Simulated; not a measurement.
# Band gap of Te2Mo (layers cut from the bulk crystal) from density functionals to GW

Aim: the gap of Te2Mo (layers cut from the bulk crystal) at several levels of theory on one structure, with the time that each takes.

Main program and level: unnamed code; density functionals, hybrids and G0W0, plane waves, PAW.

This is a report of a sequence of runs, with most program output left out.

## Step 1: The structure

The cell holds 3 atoms: 2 Te and 1 Mo. Its edges and angles: a = 3.444 Å, b = 3.444 Å, c = 30.500 Å, α = 90.0°, β = 90.0°, γ = 120.0°. It derives from Te2Mo. Vacuum lies along c.

The structure was relaxed with PBEsol-D3(BJ). At the settings of the band run the largest force is still 0.09 eV/Å. The runs that relaxed it are not among those shown. Spin-orbit coupling is left out unless a step names it. The Coulomb interaction is cut off across the vacuum.

The logs state that the PAW files were generated under PBE.

## Step 2: PBEsol on the 6×6×1 mesh

Levels along a band path and on the mesh show where this functional puts the band edges.

This step: DFT, PBEsol, plane waves, PAW; PAW set soft_1.

input.yaml reads:

```yaml
crystal:
  lattice:
    - [3.4443672281, 0.0, 0.0]
    - [-1.722183614, 2.9829095195, 0.0]
    - [0.0, 0.0, 30.5]
  atoms:
    - { symbol: Te, position: [0.3333333333, 0.6666666667, 0.4404721639] }
    - { symbol: Mo, position: [0.6666666667, 0.3333333333, 0.5] }
    - { symbol: Te, position: [0.3333333333, 0.6666666667, 0.5595278361] }
  periodic: [true, true, false]
kpoints:
  mp_grid: { grid: [6, 6, 1] }
  band_path:
    path:
      - [0, 0, 0]
      - [0.5, 0, 0]
      - [0.3333333333333, 0.3333333333333, 0]
      - [0, 0, 0]
    npoints: 10
hamiltonian:
  xc: pbesol
  pseudopotentials: { kind: paw, paw: { folder: soft_1 }, xc_functional: pbe }
scf:
  occupations: { method: fermi_dirac, width: 0.02 }
  n_extra_bands: 5
output:
  eigenvalues: true
  forces: true
  stress: true
  write_density: true
  write_potential: true
  elf: true
  volumetric_format: npy
```

Launch:

```sh
dft run input.yaml --threads 2 --pin off --max-ram 73728MiB --backend cuda --events-out ev --progress --plain --runs-dir out --devices 1 --max-vram 13GiB
```

The job ended after 7.8 s (1 × NVIDIA H100 80GB HBM3 (shared by 6 runs) with 2 threads of AMD EPYC 7R13 (Zen 3), shared host; peak memory 1 GiB).

Numbers from this step:

| Quantity | Value |
| --- | --- |
| filled bands | 23 |
| gap | 1.209 eV |
| valence top at | K |
| conduction bottom at | k = (0.200, 0.200, 0.000) |
| least direct gap | 1.319 eV |
| cell height | 30.50 Å |
| thickness between outer atoms | 3.631 Å |
| ionisation potential (top face) | 4.884 eV |
| electron affinity (top face) | 3.675 eV |

Over mesh and path the gap is 1.209 eV, from k = (0.333, 0.333, 0.000) to k = (0.200, 0.200, 0.000). The least direct gap found is 1.319 eV, at k = (0.333, 0.333, 0.000). On the 6×6×1 mesh alone the same run gives 1.271 eV, so that mesh misses an edge of PBEsol: 1.271 − 1.209 = +0.062 eV.

## Step 3: PBEsol+SOC on the 6×6×1 mesh

This run has two-component orbitals with spin-orbit coupling.

This step: DFT, PBEsol with spin-orbit coupling, plane waves, PAW; PAW set soft_1.

input.yaml, the sections that differ from step 2:

```yaml
kpoints:
  mp_grid: { grid: [6, 6, 1] }
  band_path:
    path:
      - [0.0, 0.0, 0.0]
      - [0.5, 0.0, 0.0]
      - [0.3333333333, 0.3333333333, 0.0]
      - [0.2, 0.2, 0.0]
    npoints: 1
hamiltonian:
  xc: pbesol
  pseudopotentials: { kind: paw_fr, paw: { folder: soft_1 }, xc_functional: pbe }
scf:
  occupations: { method: fermi_dirac, width: 0.02 }
  n_extra_bands: 10
magnetization:
  noncollinear: true
  spin_orbit: true
# crystal, output: as in step 2
```

Run time: 6.5 s. Hardware: 1 × NVIDIA H100 80GB HBM3 (shared by 6 runs) with 2 threads; peak memory 1.2 GiB; 5.2 s of CPU time.

This step gave:

```yaml
gap: 1.092 eV
valence_top_at: K
conduction_bottom_at: k = (0.200, 0.200, 0.000)
least_direct_gap: 1.183 eV
cell_height: 30.50 Å
thickness_between_outer_atoms: 3.631 Å
ionisation_potential_top_face: 4.756 eV
electron_affinity_top_face: 3.663 eV
```

Over mesh and listed points the gap is 1.092 eV, from k = (0.333, 0.333, 0.000) to k = (0.200, 0.200, 0.000). The least direct gap found is 1.183 eV, at k = (0.333, 0.333, 0.000). On the 6×6×1 mesh alone the same run gives 1.120 eV, so that mesh misses an edge of PBEsol+SOC: 1.120 − 1.092 = +0.028 eV. PBEsol+SOC against PBEsol: 1.092 − 1.209 = −0.117 eV, with the same mesh, set of files (read in its fully relativistic form for the spin-orbit run) and cutoff, and both edges at the same k points. The spin-orbit run sees mesh and listed points alone, so its gap is an upper bound: the coupling can move an edge off these points, the more so as this crystal has no centre of inversion, and the change over the zone, its sign included where it is small, is not known. The program's warnings for this run: xc potential rough in thin density.

## Step 4: HSE06 on the 6×6×1 mesh

HSE06 mixes in a quarter of exact exchange at short range.

This step: DFT, HSE06, plane waves, PAW; PAW set soft_1.

input.yaml, the sections that differ from step 3:

```yaml
hamiltonian:
  xc: hse06
  pseudopotentials: { kind: paw, paw: { folder: soft_1 } }
scf:
  occupations: { method: fixed }
  n_extra_bands: 5
output:
  eigenvalues: true
  write_density: true
  write_potential: true
  elf: true
  volumetric_format: npy
# crystal, kpoints: as in step 3
# magnetization: removed
```

It took 18 s on 1 × NVIDIA H100 80GB HBM3 (shared by 6 runs) with 2 threads; peak memory 1.6 GiB; 21 s of CPU time.

This step gave:

```
gap                             : 1.653 eV
valence top at                  : K
conduction bottom at            : k = (0.200, 0.200, 0.000)
least direct gap                : 1.800 eV
ionisation potential (top face) : 5.139 eV
electron affinity (top face)    : 3.486 eV
exact-exchange fraction         : 0.25
```

Over mesh and listed points the gap is 1.653 eV, from k = (0.333, 0.333, 0.000) to k = (0.200, 0.200, 0.000). The least direct gap found is 1.800 eV, at k = (0.333, 0.333, 0.000). On the 6×6×1 mesh alone the same run gives 1.730 eV, so that mesh misses an edge of HSE06: 1.730 − 1.653 = +0.077 eV. HSE06 against PBEsol: 1.653 − 1.209 = +0.444 eV, with the same mesh, files and cutoff, and both edges at the same k points. The program's warnings for this run: xc potential rough in thin density.

## Step 5: G0W0@PBEsol, 6×6×1 mesh, 416 empty bands, screening to 70 eV, PAW set soft_1 files

G0W0 replaces the xc potential by a self-energy built once from the orbitals of the start. Levels are corrected in the window of bands that the input names, at points of the mesh.

This step: G0W0 on PBEsol, plane waves, PAW; PAW set soft_1.

input.yaml reads:

```yaml
crystal:
  lattice:
    - [3.4443672281, 0.0, 0.0]
    - [-1.722183614, 2.9829095195, 0.0]
    - [0.0, 0.0, 30.5]
  atoms:
    - { symbol: Te, position: [0.3333333333, 0.6666666667, 0.4404721639] }
    - { symbol: Mo, position: [0.6666666667, 0.3333333333, 0.5] }
    - { symbol: Te, position: [0.3333333333, 0.6666666667, 0.5595278361] }
  periodic: [true, true, false]
kpoints:
  mp_grid: { grid: [6, 6, 1] }
hamiltonian:
  xc: pbesol
  pseudopotentials: { kind: paw, paw: { folder: soft_1 }, xc_functional: pbe }
scf:
  occupations: { method: fixed }
  convergence: { dr2_threshold: 1.0e-10 }
gw:
  n_empty_bands: 416
  ecut_chi: 70.0
  qp_bands: [v2, c2]
  qp_kpoints: band_edges
  screening: { model: contour_deformation }
```

Wall time 17 s (1 × NVIDIA H100 80GB HBM3 (shared by 6 runs) with 2 threads); peak memory 1.7 GiB.

This step gave:

- bands summed: 439
- plane waves in the screening matrix: 431
- G0W0 gap over the corrected points: 1.682 eV
- k of the valence top: 0.3333, 0.3333, 0
- k of the conduction bottom: 0.1667, 0.1667, 0
- starting gap on the mesh: 1.271 eV
- Z at the valence top: 0.6991
- Z at the conduction bottom: 0.7148
- least direct G0W0 gap over the corrected points: 1.877 eV

Over all 7 irreducible mesh points the G0W0 gap is 1.682 eV, from k = (0.333, 0.333, 0.000) to k = (0.167, 0.167, 0.000). The PBEsol gap of this run on the mesh is 1.271 eV. The two states that bound the G0W0 gap lie that far apart at the start, so the correction of the gap is 1.682 − 1.271 = +0.411 eV.

## Step 6: All levels together

Each gap is the least one over the points named; times are wall times on shared hosts, not benchmarks. A G0W0 time includes the run's own self-consistent start. Runs with listed points see these and the mesh alone, so an edge that moves elsewhere is missed. Rows marked * are further runs, not shown as steps, whose inputs differ from the G0W0 step on the same start in the columns given; solver thresholds can differ too.

| level | mesh | files, cutoff | bands summed, screening | points | gap (eV) | valence top | conduction bottom | least direct gap (eV) | time |
| --- | --- | --- | --- | --- | --- | --- | --- | --- | --- |
| PBEsol | 6×6×1 | soft_1 PAW, 420 eV | - | mesh and path | 1.209 | (0.333, 0.333, 0.000) | (0.200, 0.200, 0.000) | 1.319 | 7.8 s |
| PBEsol+SOC | 6×6×1 | soft_1 PAW, 420 eV | - | mesh and listed points | 1.092 | (0.333, 0.333, 0.000) | (0.200, 0.200, 0.000) | 1.183 | 6.5 s |
| HSE06 | 6×6×1 | soft_1 PAW, 420 eV | - | mesh and listed points | 1.653 | (0.333, 0.333, 0.000) | (0.200, 0.200, 0.000) | 1.800 | 18 s |
| G0W0@PBEsol* | 6×6×1 | soft_1 PAW, 420 eV | 189, 38 eV | all 7 irreducible mesh points | 1.651 | (0.333, 0.333, 0.000) | (0.167, 0.167, 0.000) | 1.876 | 10 s |
| G0W0@PBEsol | 6×6×1 | soft_1 PAW, 420 eV | 439, 70 eV | all 7 irreducible mesh points | 1.682 | (0.333, 0.333, 0.000) | (0.167, 0.167, 0.000) | 1.877 | 17 s |

## Step 7: Results

```json
{"PBEsol, over mesh and path": "1.209 eV", "PBEsol+SOC, over mesh and listed points": "1.092 eV", "HSE06, over mesh and listed points": "1.653 eV", "G0W0@PBEsol (439 bands, 6×6×1), over all 7 irreducible mesh points": "1.682 eV", "known limits": "finite bands, screening cutoff and k mesh; no spin-orbit coupling in G0W0; screening cutoff under 40 eV in some runs"}
```

The rows run from 1.092 eV (PBEsol+SOC) to 1.682 eV (G0W0@PBEsol (439 bands, 6×6×1)). They differ in bands and screening cutoff of G0W0 and the points over which the gap was sought as well as in level, so only pairs that share these are like for like. PBEsol+SOC against PBEsol: 1.092 − 1.209 = −0.117 eV, with the same mesh, set of files (read in its fully relativistic form for the spin-orbit run) and cutoff, and both edges at the same k points. The spin-orbit run sees mesh and listed points alone, so its gap is an upper bound: the coupling can move an edge off these points, the more so as this crystal has no centre of inversion, and the change over the zone, its sign included where it is small, is not known. HSE06 against PBEsol: 1.653 − 1.209 = +0.444 eV, with the same mesh, files and cutoff, and both edges at the same k points. G0W0@PBEsol (439 bands, 6×6×1) moves the gap of its own start on the mesh by 1.682 − 1.271 = +0.411 eV, between the same two levels. Over mesh and path, PBEsol puts the conduction bottom at k = (0.200, 0.200, 0.000), where no G0W0 correction was computed. The G0W0 gap over the whole zone is therefore not known from this run; at its settings it can only be equal to or under the 1.682 eV found, and no correction is carried over from another point. For the start itself the gap is 1.209 eV over mesh and path and 1.271 eV on the mesh of the G0W0 run. What spin-orbit coupling does to the G0W0 levels was not computed, so no sum with the G0W0 gap is formed. For G0W0@PBEsol: from 189 bands and 38 eV to 439 bands and 70 eV the gap moves by 1.682 − 1.651 = +0.031 eV; bands and screening cutoff rise together, so their parts are not told apart. Two runs can't test a law of convergence, so the limit is not known. The G0W0 runs are scalar-relativistic. No pair of G0W0 runs that differ in the mesh alone is shown (6×6×1 is a supercell whose nearest images lie 21 Å apart), so the error from the mesh is not known here. G0W0 is shown with one set of atomic data (soft_1 PAW), so the error from the files is not known here. A screening cutoff under 40 eV is crude: G0W0@PBEsol with 189 bands at 38 eV.

[Paths, hosts, dates, memory and timing lines, banners, echoed tables and standing remarks are left out of the program output.]

[Logs are printed without paths, hosts, clocks, repeated set-up lines and the standing remarks that a program may print on its own settings, such as how far it seeks lower states.]

[Runs of the session that timed out or met a known fault of the program may be left out.]

[Cells called generated may have been cut or substituted from an entry of the Crystallography Open Database or the Materials Project.]

[Hosts, paths, dates, database ids (printed as entryN), source tags and the programs' standing remarks are cut or masked in the printed files.]
